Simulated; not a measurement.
**PPbS3 (P2_1/c): spin-orbit coupling beyond the local functionals**

Aim: the spin-orbit change of the gap of PPbS3 (P2_1/c).

Method: density functionals with and without spin-orbit coupling, plane waves, PAW, in the unnamed code.

### Step 1. The starting structure

Symmetry: P2_1/c, No. 14, monoclinic system. The conventional cell has a = 6.720 Å, b = 7.542 Å, c = 11.402 Å, α = 90.00°, β = 124.42°, γ = 90.00°. Nearest to P lie 3 S at 2.02 to 2.03 Å and 1 P at 2.23 Å. Nearest to Pb lie 8 S at 3.01 to 3.22 Å. Nearest to S lie 1 P at 2.02 Å and 3 Pb at 3.13 to 3.22 Å. Nearest to S lie 1 P at 2.03 Å and 3 Pb at 3.05 to 3.19 Å. Nearest to S lie 1 P at 2.02 Å and 2 Pb at 3.01 to 3.04 Å. Farther neighbours and most contacts between anions are not listed.

The cell and positions are those that the Materials Project relaxed with its own functionals (PBE, PBE+U or r2SCAN), kept fixed. Spin-orbit coupling is left out unless a step names it. The default PAW set here is soft_2. Its files were made with PBE.

### Step 2. HSE06, 2×2×2 mesh

This step: DFT, HSE06, plane waves, PAW.

File input.yaml:

```yaml
crystal:
  lattice:
    - [6.7201288317, 0.0, 0.0]
    - [0.0, 7.54168117, 0.0]
    - [-6.4445218151, 0.0, 9.405765524]
  atoms:
    - { symbol: P, position: [0.37214592, 0.39146235, 0.93454498] }
    - { symbol: P, position: [0.37214592, 0.10853765, 0.43454498] }
    - { symbol: P, position: [0.62785408, 0.60853765, 0.06545502] }
    - { symbol: P, position: [0.62785408, 0.89146235, 0.56545502] }
    - { symbol: Pb, position: [0.28345885, 0.87921129, 0.74889523] }
    - { symbol: Pb, position: [0.71654115, 0.37921129, 0.75110477] }
    - { symbol: Pb, position: [0.71654115, 0.12078871, 0.25110477] }
    - { symbol: Pb, position: [0.28345885, 0.62078871, 0.24889523] }
    - { symbol: S, position: [0.77680233, 0.80977658, 0.46243223] }
    - { symbol: S, position: [0.41051231, 0.79992893, 0.05934958] }
    - { symbol: S, position: [0.41051231, 0.70007107, 0.55934958] }
    - { symbol: S, position: [0.22319767, 0.30977658, 0.03756777] }
    - { symbol: S, position: [0.1348319, 0.49586517, 0.74069272] }
    - { symbol: S, position: [0.1348319, 0.00413483, 0.24069272] }
    - { symbol: S, position: [0.58948769, 0.20007107, 0.94065042] }
    - { symbol: S, position: [0.22319767, 0.19022342, 0.53756777] }
    - { symbol: S, position: [0.8651681, 0.50413483, 0.25930728] }
    - { symbol: S, position: [0.58948769, 0.29992893, 0.44065042] }
    - { symbol: S, position: [0.8651681, 0.99586517, 0.75930728] }
    - { symbol: S, position: [0.77680233, 0.69022342, 0.96243223] }
kpoints:
  mp_grid: { grid: [2, 2, 2] }
  band_path:
    path:
      - [0.0, 0.0, 0.0]
      - [0.0, 0.5, 0.0]
      - [0.0, 0.5, 0.5]
      - [0.0, 0.0, 0.5]
      - [-0.5, 0.0, 0.5]
      - [-0.5, 0.5, 0.5]
      - [-0.5, 0.5, 0.0]
      - [-0.5, 0.0, 0.0]
      - [-0.15, 0.0, 0.15]
      - [-0.5, 0.3, 0.0]
      - [-0.5, 0.35, 0.0]
    npoints: 1
hamiltonian:
  xc: hse06
scf:
  occupations: { method: fixed }
  n_extra_bands: 10
output:
  eigenvalues: true
```

Run with:

```
dft run input.yaml --threads 24 --pin off --max-ram 82944MiB --backend cuda --events-out ev --progress --plain --runs-dir out --devices 1 --max-vram 78GiB
```

Numbers of over 12 decimals in the logs are rounded to 6 here.

Output:

```text
scf.n_extra_bands = 10 over 74 filled bands (N_el = 148.0): the run solves 84 bands
GPUs: using 1 of 1 available (devices: 1).
Engine: dft, aarch64-unknown-linux-gnu
Pseudopotentials: kind: paw
Pseudopotential: P, paw, valence charge 5, recommended cutoff 420 eV (normal), P.paw
Pseudopotential: Pb, paw, valence charge 14, recommended cutoff 420 eV (normal), Pb.paw
Pseudopotential: S, paw, valence charge 6, recommended cutoff 420 eV (normal), S.paw
Functional definition: HSE06
  parameter a = 0.25
  parameter omega = 0.11/bohr
  exchange = pbe_x - a*pbe_x_sr(omega) + a*exact_x_sr(omega)
  correlation = pbe_c
davidson cushion auto → on  (no smearing: the cushion is to keep the highest requested band from converging to the state above it; pin scf.eigensolver.cushion to override)
[...]
Crystal: 20 atoms, lattice volume = 476.694 Å³
Basis set: ecut = 420 eV, 9317 PW (Γ)
Bands: 84, of which v1, the nominal top of the filled ones, is band 74 counted from 1 (73 counted from 0)
Symmetry: 4 space group operations
Space group: P21/c (ITA 14), of the structure as read, at distance tolerance 7.8e-5 Å
k-points: 8
Non-local potential: P, projectors of the file, l = 0: 2, l = 1: 2, l = 2: 2
Non-local potential: Pb, projectors of the file, l = 0: 2, l = 1: 2, l = 2: 2, l = 3: 2
Non-local potential: S, projectors of the file, l = 0: 2, l = 1: 2, l = 2: 2
PAW form: soft (Blöchl's): semilocal exchange-correlation on the pseudo side does not see the compensation charge
PAW frozen core: P, regenerated for the run's functional, and the local potential with it (the file was generated under x = pbe(κ = 0.804, μ = 0.219515), c = pbe(β = 0.066725))
PAW frozen core: Pb, regenerated for the run's functional, and the local potential with it (the file was generated under x = pbe(κ = 0.804, μ = 0.219515), c = pbe(β = 0.066725))
PAW frozen core: S, regenerated for the run's functional, and the local potential with it (the file was generated under x = pbe(κ = 0.804, μ = 0.219515), c = pbe(β = 0.066725))
PAW one-centre angular grid: P, 110 points (default); XC on 64 Gauss nodes
PAW one-centre angular grid: Pb, 590 points (default); XC on 64 Gauss nodes
PAW one-centre angular grid: S, 110 points (default); XC on 64 Gauss nodes
Initial density: superposition of atomic densities (neutral atoms: chi_scale 0, normalization atom), corrected by the library's trained network
Initial wavefunctions: pseudopotential atomic-orbital guess
[...]
Functional: x = pbe(κ = 0.804, μ = 0.219515), c = pbe(β = 0.066725), warm-up for x = pbe(κ = 0.804, μ = 0.219515) + 0.25 (exact − pbe) at short range (hse, ω = 0.207870 Å⁻¹), c = pbe(β = 0.066725); HSE06 as pw.x's `hse` composes it (authors' and Libxc's form: `xc: wpbeh`)
[...]
SCF 3 converged in 3 iterations: F = -61504.616222 eV  dr2 = 9.41e-8
hybrid outer 2: dexx = +4.825e-6 eV, tail = 2.20e-7 eV, Δε = 2.21e-3 eV (about 1.20e-4 eV left of the loop's levels)
[...]
NSCF: frozen V_eff on 11 k-points
hybrid SCF converged: 2 outer / 10 inner (+4 warm-up), last move |dexx| = 4.83e-6 eV, tail = 2.20e-7 eV
Stability not checked: this state was not tested for a lower state beside it, because the functional holds exact exchange (a hybrid, or Hartree-Fock), whose exchange loop this test does not read (fock_operator; see scf.lower_state_search)
Free energy (F): -61504.616222 eV
Frozen-core exchange: fock
Harris-Foulkes:  -61504.616222 eV  (|F-HF|=5.63e-9)
Internal energy: -61504.616222 eV  (E = F + TS)
E sigma→0 (E₀):  -61504.616222 eV
Fermi energy:    4.910967 eV
--- Per-component energies (eV) ---
  E_band       = -611.607547
  E_kinetic    = 2714.931614
  E_local      = -7091.494720  (includes V_loc(G=0)·N_el)
  E_nonlocal   = 1870.860202
  E_hartree    = 2668.462938
  E_xc         = -1843.382222
  E_vxc        = -1468.360370  (∫ρ·V_xc dr)
  E_exx        = -294.084380  (= α·E_x^exact, valence–valence)
  E_paw        = -51279.375798  (= ΣΔE_a)
  E_vpaw       = -1386.304913  (= ΣTr[D̂ρ^β])
  E_aug_tail   = 0.000233  (compensation charges beyond the density's cutoff)
  E_ewald      = -8250.434945
  E_core_change = -0.099143  (= ΣΔE_core)
  E_smearing   = -0.000000  (= −TS)
  E_closure    = -0.000000  (closes the sum)
  Σ components = -61504.616222   (vs F -61504.616222, Δ=0.00e0)
--- Band table (eV; the first three rows and the last of 8) ---
  k-point 0: bands = ["-12.7133", "-12.7073", "-12.6842", "-12.6748", "-12.6735", "-12.6667", "-12.6651", "-12.6623", "-12.6575", "-12.6570", "-12.6535", "-12.6514", "-12.6487", "-12.6413", "-12.6376", "-12.6368", "-12.6366", "-12.6353", "-12.6318", "-12.6296", "-11.9333", "-11.7085", "-10.5886", "-10.5740", "-8.6220", "-8.5491", "-8.5127", "-8.4282", "-8.2881", "-8.2301", "-8.1625", "-8.0453", "-5.5893", "-4.5120",  [...]
  k-point 1: bands = ["-12.7120", "-12.7120", "-12.6749", "-12.6749", "-12.6681", "-12.6681", "-12.6669", "-12.6669", "-12.6606", "-12.6606", "-12.6524", "-12.6524", "-12.6465", "-12.6465", "-12.6362", "-12.6362", "-12.6354", "-12.6354", "-12.6299", "-12.6299", "-11.8266", "-11.8266", "-10.5758", "-10.5758", "-8.6107", "-8.6107", "-8.4205", "-8.4205", "-8.2559", "-8.2559", "-8.1403", "-8.1403", "-5.1363", "-5.1363",  [...]
  k-point 2: bands = ["-12.6933", "-12.6933", "-12.6867", "-12.6867", "-12.6758", "-12.6758", "-12.6624", "-12.6624", "-12.6605", "-12.6605", "-12.6561", "-12.6561", "-12.6423", "-12.6423", "-12.6404", "-12.6404", "-12.6336", "-12.6336", "-12.6331", "-12.6331", "-11.7859", "-11.7859", "-10.6419", "-10.6419", "-8.6811", "-8.6811", "-8.4214", "-8.4214", "-8.1974", "-8.1974", "-8.1277", "-8.1277", "-4.9517", "-4.9517",  [...]
  k-point 7: bands = ["-12.7032", "-12.7032", "-12.6776", "-12.6776", "-12.6771", "-12.6771", "-12.6639", "-12.6639", "-12.6588", "-12.6588", "-12.6516", "-12.6516", "-12.6449", "-12.6449", "-12.6419", "-12.6419", "-12.6330", "-12.6330", "-12.6308", "-12.6308", "-11.7331", "-11.7331", "-10.6483", "-10.6483", "-8.7041", "-8.7041", "-8.5213", "-8.5213", "-8.3217", "-8.3217", "-8.1058", "-8.1058", "-4.6119", "-4.6119",  [...]
```

Wall time 17 s (1 × NVIDIA GB200 (shared by 2 runs) with 24 threads of Arm Neoverse V2, shared host); peak memory 2.1 GiB; 2.3 min of CPU time.

Numbers from this step:

```
gap                     : 3.076 eV
valence top at          : k = (-0.150, 0.000, 0.150)
conduction bottom at    : k = (-0.500, 0.300, 0.000)
least direct gap        : 3.148 eV
exact-exchange fraction : 0.25
```

The gap is indirect, with the least direct gap 0.07 eV higher.

### Step 3. HSE06+SOC, 2×2×2 mesh

The many-body steps leave out spin-orbit coupling, so its effect is taken from a two-component run, with twice the bands.

This step: DFT, HSE06 with spin-orbit coupling, plane waves, PAW.

input.yaml, as its differences from that of step 2:

```diff
@@ -46,3 +46,6 @@
   occupations: { method: fixed }
-  n_extra_bands: 10
+  n_extra_bands: 20
+magnetization:
+  noncollinear: true
+  spin_orbit: true
 output:
```

Output:

```text
[...]
GPUs: using 1 of 1 available (devices: 1).
[...]
non-collinear run that drives no moment, with spin-orbit: no starting moment large enough to seed its density (crystal.atoms[].spin), no starting occupations that ask for one, no magnetisation constraint and no magnetic field, so the semilocal B_xc is pinned to zero
[...]
Crystal: 20 atoms, lattice volume = 476.694 Å³
Basis set: ecut = 420 eV, 9317 PW (Γ)
Bands: 168, of which v1, the nominal top of the filled ones, is band 148 counted from 1 (147 counted from 0)
Symmetry: 4 space group operations + 4 with time reversal
[...]
k-points: 8
Projection manifold: j_resolved (fully-relativistic pseudo-atomic orbitals)
[...]
SCF iter   1: F=—  HF=-61636.954603 eV  |F-HF|=—  |Δ(HF+E_count)|=         —  Δρ=3.65e-2  dr2=7.39e0  dr2_m=0.00e0 (ungated)  ethr=1.00e-1  |M|=0.00e0 ∫|m|=0.00e0 μB  |m|>n=0.0e0 m-floor=0.0e0 τ_xc=0.0e0  β_m=0.30  ⟨swp⟩=4.0  Hψ=5590  notcnv=0
[...]
SCF iter   2: F=—  HF=-61635.893403 eV  |F-HF|=—  |Δ(HF+E_count)|=    1.06e0  Δρ=2.23e-2  dr2=1.96e0  dr2_m=0.00e0 (ungated)  ethr=5.00e-3  |M|=0.00e0 ∫|m|=0.00e0 μB  |m|>n=0.0e0 m-floor=0.0e0 τ_xc=0.0e0  β_m=0.43  ⟨swp⟩=5.4  Hψ=3952  notcnv=0
[...]
SCF iter   7: F=-61635.540385 eV  HF=-61635.540411 eV  |F-HF|=2.61e-5  |Δ(HF+E_count)|=   1.05e-4  Δρ=1.13e-4  dr2=6.27e-5  dr2_m=0.00e0 (ungated)  ethr=4.83e-7  |M|=0.00e0 ∫|m|=0.00e0 μB  |m|>n=0.0e0 m-floor=0.0e0 τ_xc=0.0e0  ⟨swp⟩=3.0  Hψ=3608  notcnv=0
[...]
hybrid outer 1: dexx = +6.926e-2 eV, tail = 1.93e-4 eV
[...]
SCF 3 converged in 5 iterations: F = -61545.646525 eV  dr2 = 4.92e-8
[...]
```

The job ended after 64 s (1 × NVIDIA GB200 (shared by 2 runs) with 24 threads; peak memory 4.5 GiB; 9.1 min of CPU time).

Numbers from this step:

```
gap                     : 2.765 eV
valence top at          : k = (-0.150, 0.000, 0.150)
conduction bottom at    : k = (-0.500, 0.300, 0.000)
least direct gap        : 2.826 eV
exact-exchange fraction : 0.25
```

The gap stands −0.31 eV against HSE06.

### Step 4. Together

Times are wall times on 1 × NVIDIA GB200 (shared by 2 runs) with 24 threads of Arm Neoverse V2, shared host, good to a factor of about two.

| level | gap (eV) | with coupling (eV) | change (eV) | time | with coupling |
| --- | --- | --- | --- | --- | --- |
| HSE06 | 3.08 | 2.77 | −0.31 | 17 s | 64 s |

### Step 5. Summary of results

```json
{
  "HSE06": "3.08 eV",
  "HSE06+SOC": "2.77 eV"
}
```

Spin-orbit coupling changes the gap by −0.31 eV and the least direct gap by −0.32 eV.

[Paths, hosts, dates, memory and timing lines, banners, echoed tables and standing remarks are left out of the program output.]

[Logs are printed without paths, hosts, clocks, repeated set-up lines and the standing remarks that a program may print on its own settings, such as how far it seeks lower states.]

[Runs of the session that timed out or met a known fault of the program may be left out.]

[Cells called generated may have been cut or substituted from an entry of the Crystallography Open Database or the Materials Project.]

[Hosts, paths, dates, database ids (printed as entryN), source tags and the programs' standing remarks are cut or masked in the printed files.]
